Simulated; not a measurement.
Computed results, one entry a study.

```json
{"subject": "InAs (F-43m): phonons and vibrational spectra", "lattice_ang": [[0.0, 3.0433, 3.0433], [3.0433, 0.0, 3.0433], [3.0433, 3.0433, 0.0]], "atoms": [["In", 1.0, 0.0, 0.0], ["As", 0.25, 0.25, 0.25]], "method": "DFT PBEsol, scalar-relativistic, plane waves, PAW", "program": "unnamed code", "settings_of_one_run": "cutoff 420 eV, 14×14×14 k-mesh, Methfessel-Paxton occupations, smearing width 0.2 eV, PAW set soft 2", "cost": "3 runs, 32 s in all on 4 threads of AMD EPYC 7B13 (Zen 3), shared host (the runs of this entry)", "notes": "The database entry behind the starting cell differs from later determinations by our own check (about 0.4 % short). Where the functional closes the gap at Γ, the partly filled states at that one point of a Γ-centred mesh soften the zone-centre modes by up to a few per cent. With no gap, or one that is small against the smearing, the frequencies hang on the k mesh and the smearing, most of all near Kohn anomalies. A semilocal functional can close a gap that the real compound would have, so the metallic treatment may be an artefact of the level. These are harmonic frequencies at zero temperature: anharmonic shifts, linewidths and thermal expansion are left out.", "results": {"space_group_after_relaxation_within_0p01_a": "F-43m", "volume_per_atom": "28.2 Å³", "electronic_character": "no gap on this mesh", "highest_optical_mode_at_the_zone_centre_no_lo_to_term": "208 cm⁻¹", "lowest_optical_zone_centre_mode": "208 cm⁻¹", "imaginary_modes_at_gamma_the_only_wavevector_solved": "none"}}
```

[Logs are printed without paths, hosts, clocks, repeated set-up lines and the standing remarks that a program may print on its own settings, such as how far it seeks lower states.]

[Hosts, paths, dates, database ids (printed as entryN), source tags and the programs' standing remarks are cut or masked in the printed files.]
